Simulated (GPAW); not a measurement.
# Dielectric function and optical constants of MgTe

Aim: the dielectric function of MgTe, and the optical constants that follow from it.

Calculated with GPAW 26.7.0; DFT, PBE, plane-wave PAW (GPAW data sets), scalar-relativistic, RPA, optical limit.

This is a report of a sequence of runs, with most program output left out.

## Step 1: The starting structure

The structure is hexagonal, space group P6_3mc (No. 186). Conventional cell: a = 4.520 Å, b = 4.520 Å, c = 7.330 Å, α = 90.00°, β = 90.00°, γ = 120.00°. Nearest to Te lie 4 Mg at 2.74 to 2.82 Å. Nearest to Mg lie 4 Te at 2.74 to 2.82 Å. Farther neighbours and most contacts between anions are not listed.

Coordinates:

```cif
data_structure
_symmetry_space_group_name_H-M 'P 1'
_symmetry_Int_Tables_number 1
_cell_length_a 4.5200
_cell_length_b 4.5200
_cell_length_c 7.3300
_cell_angle_alpha 90.000
_cell_angle_beta 90.000
_cell_angle_gamma 120.000
_cell_volume 129.69
loop_
_atom_site_label
_atom_site_type_symbol
_atom_site_fract_x
_atom_site_fract_y
_atom_site_fract_z
_atom_site_occupancy
Te1 Te 0.66667 0.33333 0.88500 1
Te2 Te 0.33333 0.66667 0.38500 1
Mg3 Mg 0.66667 0.33333 0.50000 1
Mg4 Mg 0.33333 0.66667 0.00000 1
```

## Step 2: Ground state

The self-consistent density comes first; it also tells whether there is a gap, which decides the occupations and the need for a Drude term.

This step: DFT, PBE, plane-wave PAW (GPAW data sets), scalar-relativistic, ground state (GPAW 26.7.0).

Contents of gs.py:

```python
from ase import Atoms
from ase.dft.bandgap import bandgap
from gpaw import GPAW, PW, FermiDirac

atoms = Atoms(['Te', 'Te', 'Mg', 'Mg'],
              cell=[[4.519999999997, 0.000000000000, 0.000000000000],
                    [-2.259999999998, 3.914434825103, 0.000000000000],
                    [0.000000000000, 0.000000000000, 7.330000000000]],
              scaled_positions=[[0.666666666667, 0.333333333333, 0.885000000000],
                                [0.333333333333, 0.666666666667, 0.385000000000],
                                [0.666666666667, 0.333333333333, 0.500000000000],
                                [0.333333333333, 0.666666666667, 0.000000000000]],
              pbc=[True, True, True])
atoms.calc = GPAW(mode=PW(500), xc='PBE', kpts={'size': (6, 6, 3), 'gamma': True},
                  occupations=FermiDirac(0.05), maxiter=150, txt='gs.txt')
print('energy (eV)', atoms.get_potential_energy())
print('Fermi level (eV)', atoms.calc.get_fermi_level())
print('valence electrons', atoms.calc.get_number_of_electrons())
print('gap (eV)', bandgap(atoms.calc, output=None)[0])
print('direct gap (eV)', bandgap(atoms.calc, direct=True, output=None)[0])
atoms.calc.write('gs.gpw')
```

Launch:

```bash
> OMP_NUM_THREADS=1 python gs.py
```

Run time: 22 s. Hardware: 1 thread of Arm Neoverse V1, shared host; peak memory 0.19 GiB.

This step gave:

| Quantity | Value |
| --- | --- |
| energy | -13.09 eV |
| Fermi energy | 3.483 eV |
| gap on the k-mesh | 2.573 eV |
| direct gap on the mesh | 2.573 eV |
| electrons | 32 |

There is a gap, 2.57 eV on this mesh (points off the mesh can give less), so no carriers' term is needed.

## Step 3: Bands for the response

The response needs many more empty bands than the density does.

This step: DFT, PBE, plane-wave PAW (GPAW data sets), scalar-relativistic, bands at fixed density (GPAW 26.7.0).

Contents of nscf.py:

```python
from ase.dft.bandgap import bandgap
from gpaw import GPAW, FermiDirac

calc = GPAW('gs.gpw').fixed_density(kpts={'size': (8, 8, 5), 'gamma': True}, nbands=82, convergence={'bands': 76},
                                    occupations=FermiDirac(0.001), txt='nscf.txt')
print('gap (eV)', bandgap(calc, output=None)[0])
print('direct gap (eV)', bandgap(calc, direct=True, output=None)[0])
print('top band over the Fermi level (eV)', min(calc.get_eigenvalues(kpt=k)[75] for k in range(len(calc.get_ibz_k_points()))) - calc.get_fermi_level())
calc.write('full.gpw', mode='all')
```

Launch:

```bash
> OMP_NUM_THREADS=1 python nscf.py
```

Elapsed: 7.2 min, on 1 thread; peak memory 0.38 GiB.

## Step 4: Dielectric function, RPA

Transitions between filled and empty bands, summed over the zone, give the optical response, so mesh, band count and broadening shape it.

The induced potential is part of this response.

This step: DFT, PBE, plane-wave PAW (GPAW data sets), scalar-relativistic, RPA, optical limit (GPAW 26.7.0).

Contents of df.py:

```python
from gpaw.response.df import DielectricFunction

df = DielectricFunction('full.gpw', frequencies={'type': 'nonlinear', 'domega0': 0.03, 'omega2': 8},
                        ecut=60,
                        eta=0.1,
                        nbands=76,
                        txt='df.txt')
for direction in ['x', 'z']:
    df.get_dielectric_function(xc='RPA', direction=direction, filename=f'df_{direction}.csv')
```

Launch:

```bash
> OMP_NUM_THREADS=1 python df.py
```

It took 57 s on 1 thread; peak memory 0.7 GiB.

Read-outs, printed or worked out from the files:

| Property | Result |
| --- | --- |
| electronic dielectric constant ε∞, mean over x, y and z (by symmetry where fewer were run) | 4.961 |
| main peak of Im epsilon, first axis | 4.511 eV |
| centre of weight of the strongest loss peak in the window | 13.39 eV |

Some rows of df_x.csv (energy; Re and Im without local fields; Re and Im with them):

```text
0.000000, 5.922068, -0.000000, 4.910302, -0.000000
0.555532, 5.982795, 0.022245, 4.956046, 0.016758
1.143969, 6.193242, 0.050876, 5.114655, 0.038368
1.768324, 6.642591, 0.098225, 5.454275, 0.074488
2.431988, 7.628588, 0.244959, 6.213718, 0.195308
3.138794, 9.717190, 0.832952, 7.745450, 0.665384
3.893091, 12.085455, 6.237468, 9.201886, 4.735077
4.699832, 0.427172, 12.539434, 1.125310, 10.617144
5.564682, -0.822570, 10.723337, 0.620223, 7.789941
6.494155, -2.460422, 6.458778, -0.706865, 4.678649
7.495775, -2.623720, 3.732903, -0.827348, 3.543688
8.578281, -2.190266, 1.710992, -1.480579, 2.202054
9.751884, -1.375362, 1.087343, -0.945934, 1.405964
11.028587, -0.672299, 0.537955, -0.537893, 0.698437
12.422601, -0.206451, 0.552975, 0.005407, 0.564281
13.950874, 0.049099, 0.352234, 0.207943, 0.339641
15.633783, 0.161062, 0.253910, 0.305378, 0.352228
17.496047, 0.318688, 0.209984, 0.503546, 0.308536
19.567954, 0.465306, 0.141116, 0.591434, 0.237784
```

The Im ε has structure finer than the step of the table below, so its rows give means over 0.5 eV, whole bins alone (the curve runs from 0 to 21.9 eV). Peaks (eV: height): E ∥ x 4.52: 13.7, 5.47: 8.90; E ∥ z 4.42: 12.5, 5.12: 8.58.

Values under the direct gap are tails of Lorentzian lines. Table of Im ε by photon energy; means over each step:

| photon energy (eV) | E ∥ x | E ∥ z |
| --- | --- | --- |
| 0.5 | 0.0151 | 0.0167 |
| 1.0 | 0.0327 | 0.0364 |
| 1.5 | 0.0569 | 0.0646 |
| 2.0 | 0.0991 | 0.122 |
| 2.5 | 0.322 | 0.482 |
| 3.0 | 0.599 | 0.856 |
| 3.5 | 1.93 | 1.75 |
| 4.0 | 4.66 | 7.11 |
| 4.5 | 10.9 | 10.1 |
| 5.0 | 6.72 | 7.66 |
| 5.5 | 7.73 | 7.66 |
| 6.0 | 6.50 | 5.39 |
| 6.5 | 5.15 | 4.98 |
| 7.0 | 4.00 | 4.22 |
| 7.5 | 3.42 | 3.95 |
| 8.0 | 3.76 | 2.96 |
| 8.5 | 2.28 | 2.06 |
| 9.0 | 1.87 | 2.09 |
| 9.5 | 1.59 | 1.22 |
| 10.0 | 1.29 | 1.29 |
| 10.5 | 0.911 | 1.04 |
| 11.0 | 0.698 | 0.754 |
| 11.5 | 0.560 | 0.701 |
| 12.0 | 0.539 | 0.564 |
| 12.5 | 0.555 | 0.482 |
| 13.0 | 0.446 | 0.503 |
| 13.5 | 0.408 | 0.374 |
| 14.0 | 0.337 | 0.343 |
| 14.5 | 0.338 | 0.298 |
| 15.0 | 0.466 | 0.363 |
| 15.5 | 0.377 | 0.320 |
| 16.0 | 0.309 | 0.345 |
| 16.5 | 0.301 | 0.301 |
| 17.0 | 0.297 | 0.263 |
| 17.5 | 0.304 | 0.267 |
| 18.0 | 0.287 | 0.322 |
| 18.5 | 0.252 | 0.257 |
| 19.0 | 0.242 | 0.252 |
| 19.5 | 0.247 | 0.234 |
| 20.0 | 0.260 | 0.272 |
| 20.5 | 0.251 | 0.232 |
| 21.0 | 0.243 | 0.211 |
| 21.5 | 0.213 | 0.176 |

Re ε against photon energy:

| photon energy (eV) | E ∥ x | E ∥ z |
| --- | --- | --- |
| 0.0 | 4.91 | 5.06 |
| 0.5 | 4.95 | 5.10 |
| 1.0 | 5.06 | 5.23 |
| 1.5 | 5.28 | 5.48 |
| 2.0 | 5.65 | 5.90 |
| 2.5 | 6.35 | 6.73 |
| 3.0 | 7.12 | 7.71 |
| 3.5 | 8.34 | 8.59 |
| 4.0 | 8.74 | 11.1 |
| 4.5 | 6.82 | 2.00 |
| 5.0 | 2.35 | 3.18 |
| 5.5 | 1.17 | 0.703 |
| 6.0 | -0.243 | -0.527 |
| 6.5 | -0.677 | 0.229 |
| 7.0 | -1.65 | -1.13 |
| 7.5 | -0.830 | -0.630 |
| 8.0 | -1.04 | -1.70 |
| 8.5 | -1.48 | -0.702 |
| 9.0 | -1.13 | -1.68 |
| 9.5 | -0.942 | -1.15 |
| 10.0 | -1.02 | -0.404 |
| 10.5 | -0.799 | -0.671 |
| 11.0 | -0.545 | -0.573 |
| 11.5 | -0.260 | -0.362 |
| 12.0 | -0.106 | -0.224 |
| 12.5 | -0.00883 | -0.0830 |
| 13.0 | 0.0686 | 0.0742 |
| 13.5 | 0.103 | 0.0377 |
| 14.0 | 0.221 | 0.193 |
| 14.5 | 0.377 | 0.335 |
| 15.0 | 0.333 | 0.350 |
| 15.5 | 0.319 | 0.396 |
| 16.0 | 0.396 | 0.431 |
| 16.5 | 0.431 | 0.401 |
| 17.0 | 0.484 | 0.474 |
| 17.5 | 0.503 | 0.559 |
| 18.0 | 0.511 | 0.514 |
| 18.5 | 0.517 | 0.539 |
| 19.0 | 0.576 | 0.549 |
| 19.5 | 0.586 | 0.580 |
| 20.0 | 0.593 | 0.597 |
| 20.5 | 0.616 | 0.567 |
| 21.0 | 0.575 | 0.592 |
| 21.5 | 0.622 | 0.606 |

The loss function −Im 1/ε at q → 0 has structure finer than the step of the table below, so its rows give means over 0.5 eV, whole bins alone (the curve runs from 0 to 21.9 eV). Peaks (eV: height): E ∥ x 13.60: 2.36, 15.63: 1.62; E ∥ z 12.67: 2.32, 13.60: 2.87.

Values under the direct gap are tails of Lorentzian lines. Table of loss function −Im 1/ε at q → 0 by energy loss; means over each step:

| energy loss (eV) | E ∥ x | E ∥ z |
| --- | --- | --- |
| 0.5 | 6.1e-4 | 6.4e-4 |
| 1.0 | 0.00127 | 0.00132 |
| 1.5 | 0.00203 | 0.00214 |
| 2.0 | 0.00307 | 0.00344 |
| 2.5 | 0.00774 | 0.0111 |
| 3.0 | 0.0113 | 0.0131 |
| 3.5 | 0.0245 | 0.0219 |
| 4.0 | 0.0410 | 0.0416 |
| 4.5 | 0.0642 | 0.0919 |
| 5.0 | 0.134 | 0.114 |
| 5.5 | 0.121 | 0.128 |
| 6.0 | 0.154 | 0.184 |
| 6.5 | 0.191 | 0.200 |
| 7.0 | 0.231 | 0.227 |
| 7.5 | 0.282 | 0.236 |
| 8.0 | 0.237 | 0.251 |
| 8.5 | 0.299 | 0.390 |
| 9.0 | 0.388 | 0.321 |
| 9.5 | 0.453 | 0.482 |
| 10.0 | 0.495 | 0.654 |
| 10.5 | 0.640 | 0.666 |
| 11.0 | 0.912 | 0.913 |
| 11.5 | 1.41 | 1.18 |
| 12.0 | 1.78 | 1.58 |
| 12.5 | 1.80 | 2.03 |
| 13.0 | 2.20 | 1.98 |
| 13.5 | 2.26 | 2.57 |
| 14.0 | 2.07 | 2.24 |
| 14.5 | 1.35 | 1.65 |
| 15.0 | 1.37 | 1.43 |
| 15.5 | 1.55 | 1.29 |
| 16.0 | 1.26 | 1.16 |
| 16.5 | 1.09 | 1.18 |
| 17.0 | 0.935 | 0.904 |
| 17.5 | 0.892 | 0.722 |
| 18.0 | 0.856 | 0.876 |
| 18.5 | 0.755 | 0.751 |
| 19.0 | 0.626 | 0.689 |
| 19.5 | 0.603 | 0.594 |
| 20.0 | 0.612 | 0.644 |
| 20.5 | 0.574 | 0.618 |
| 21.0 | 0.595 | 0.542 |
| 21.5 | 0.490 | 0.441 |

The refractive index n and extinction k by photon energy:

| photon energy (eV) | n, E ∥ x | k, E ∥ x | n, E ∥ z | k, E ∥ z |
| --- | --- | --- | --- | --- |
| 0 | 2.22 | 0 | 2.25 | 0 |
| 1 | 2.25 | 0.00720 | 2.29 | 0.00788 |
| 2 | 2.38 | 0.0203 | 2.43 | 0.0240 |
| 3 | 2.67 | 0.0825 | 2.78 | 0.104 |
| 4 | 3.05 | 0.751 | 3.50 | 1.06 |
| 5 | 2.10 | 1.43 | 2.46 | 1.70 |
| 6 | 1.75 | 1.82 | 1.45 | 1.62 |
| 7 | 1.08 | 1.68 | 1.19 | 1.60 |
| 8 | 1.26 | 1.62 | 0.878 | 1.57 |
| 9 | 0.735 | 1.29 | 0.722 | 1.48 |
| 10 | 0.570 | 1.16 | 0.717 | 0.958 |
| 11 | 0.420 | 0.849 | 0.427 | 0.869 |
| 12 | 0.472 | 0.573 | 0.443 | 0.648 |
| 13 | 0.513 | 0.442 | 0.562 | 0.492 |
| 14 | 0.558 | 0.301 | 0.549 | 0.329 |
| 15 | 0.682 | 0.363 | 0.655 | 0.281 |
| 16 | 0.667 | 0.220 | 0.702 | 0.248 |
| 17 | 0.725 | 0.202 | 0.713 | 0.187 |
| 18 | 0.741 | 0.196 | 0.751 | 0.223 |
| 19 | 0.774 | 0.155 | 0.759 | 0.165 |
| 20 | 0.789 | 0.171 | 0.794 | 0.182 |
| 21 | 0.775 | 0.160 | 0.781 | 0.136 |

The reflectivity at normal incidence has structure finer than the step of the table below, so its rows give means over 0.5 eV, whole bins alone (the curve runs from 0 to 21.9 eV). Peaks (eV: height): E ∥ x 4.52: 42.2, 6.33: 37.6, 6.93: 41.7, 8.33: 45.5, 10.66: 42.4, 12.67: 24.4; E ∥ z 4.47: 41.8, 5.82: 40.8, 6.87: 38.0, 8.33: 46.0, 9.09: 47.9, 11.03: 39.1, 13.17: 22.0.

Table of reflectivity at normal incidence by photon energy; means over each step:

| photon energy (eV) | E ∥ x (%) | E ∥ z (%) |
| --- | --- | --- |
| 0.5 | 14.4 | 14.9 |
| 1.0 | 14.8 | 15.4 |
| 1.5 | 15.5 | 16.1 |
| 2.0 | 16.7 | 17.4 |
| 2.5 | 18.6 | 19.3 |
| 3.0 | 20.9 | 22.3 |
| 3.5 | 24.9 | 25.3 |
| 4.0 | 29.4 | 34.1 |
| 4.5 | 39.5 | 37.7 |
| 5.0 | 30.9 | 32.5 |
| 5.5 | 34.4 | 36.2 |
| 6.0 | 35.9 | 35.2 |
| 6.5 | 34.8 | 31.9 |
| 7.0 | 37.2 | 34.7 |
| 7.5 | 30.6 | 34.7 |
| 8.0 | 35.9 | 41.6 |
| 8.5 | 42.0 | 34.7 |
| 9.0 | 37.8 | 41.7 |
| 9.5 | 36.8 | 42.5 |
| 10.0 | 39.7 | 30.2 |
| 10.5 | 41.2 | 36.3 |
| 11.0 | 38.7 | 36.9 |
| 11.5 | 32.6 | 30.3 |
| 12.0 | 24.2 | 28.3 |
| 12.5 | 21.2 | 24.2 |
| 13.0 | 18.7 | 18.4 |
| 13.5 | 15.6 | 19.1 |
| 14.0 | 11.5 | 12.8 |
| 14.5 | 6.44 | 8.31 |
| 15.0 | 7.35 | 7.05 |
| 15.5 | 7.94 | 6.07 |
| 16.0 | 5.89 | 5.28 |
| 16.5 | 4.91 | 5.47 |
| 17.0 | 3.98 | 3.98 |
| 17.5 | 3.69 | 2.87 |
| 18.0 | 3.54 | 3.55 |
| 18.5 | 3.15 | 3.08 |
| 19.0 | 2.41 | 2.73 |
| 19.5 | 2.22 | 2.26 |
| 20.0 | 2.20 | 2.33 |
| 20.5 | 2.02 | 2.44 |
| 21.0 | 2.22 | 2.13 |
| 21.5 | 1.76 | 1.81 |

At chosen wavelengths:

| wavelength (nm) | n x | k x | R (%) x | 1/α x | n z | k z | R (%) z | 1/α z |
| --- | --- | --- | --- | --- | --- | --- | --- | --- |
| 800 | 2.30 | 0.013 | 15.6 | 5.0 µm | 2.35 | 0.014 | 16.2 | 4.4 µm |
| 633 | 2.37 | 0.019 | 16.5 | 2.6 µm | 2.42 | 0.023 | 17.2 | 2.2 µm |
| 450 | 2.55 | 0.132 | 19.2 | 271 nm | 2.59 | 0.083 | 19.7 | 433 nm |
| 365 | 2.85 | 0.313 | 23.6 | 93 nm | 2.78 | 0.259 | 22.5 | 112 nm |
| 308 | 3.06 | 0.734 | 28.1 | 33 nm | 3.50 | 1.125 | 34.9 | 22 nm |
| 248 | 2.10 | 1.430 | 27.9 | 14 nm | 2.46 | 1.700 | 33.8 | 12 nm |
| 193 | 1.43 | 1.729 | 35.7 | 8.9 nm | 1.64 | 1.470 | 28.1 | 10 nm |

Below the direct gap, k and the depth come from the tails of the Lorentzian lines, not from transitions.

Rows near the edge hang on the gap, which this functional as a rule makes too small, and phonon-assisted absorption is left out.

At 1064 nm the birefringence n(z) − n(x) is +0.038: the crystal is uniaxial positive at this level.

## Step 5: Results

* electronic dielectric constant ε∞, mean over x, y and z (by symmetry where fewer were run) (RPA): 4.96
* main peak of Im epsilon, first axis: 4.51 eV
* centre of weight of the strongest loss peak in the window, first axis: 13.4 eV

At this level (PBE, RPA) MgTe has a mean ε∞ = 4.96 and n = 2.24 at 1550 nm (E ∥ x), and Im ε peaks at 4.5 eV (E ∥ x). On the mesh the gap is 2.57 eV and the least direct gap 2.57 eV. Local fields change the static value along x from 5.92 to 4.91 (-17 %). Distinct maxima of Im ε, read by a parabola through the highest points, lie at 4.51 eV (14), 5.45 eV (8.9), 6.75 eV (5.6) and 8.03 eV (4.1) for E ∥ x. The static values by axis are 4.91 (x), 5.06 (z). At 1064 nm the birefringence n(z) − n(x) is +0.038: the crystal is uniaxial positive at this level. Excitons and phonon-assisted transitions are missing; PBE gaps are as a rule too small, which pulls the onset down and ε∞ up. Spin-orbit coupling is left out although heavy atoms are present. The sum runs over mesh points, so small or evenly spaced maxima can still be ripples of the mesh. The mesh misses the corner K of the hexagonal zone, so gaps read from it can be too wide where band edges lie there.

[Machine, clock and banner lines and Python warnings are left out of the logs.]

[Logs are printed without paths, hosts, clocks, repeated set-up lines and the standing remarks that a program may print on its own settings, such as how far it seeks lower states.]

[Hosts, paths, dates, database ids (printed as entryN), source tags and the programs' standing remarks are cut or masked in the printed files.]
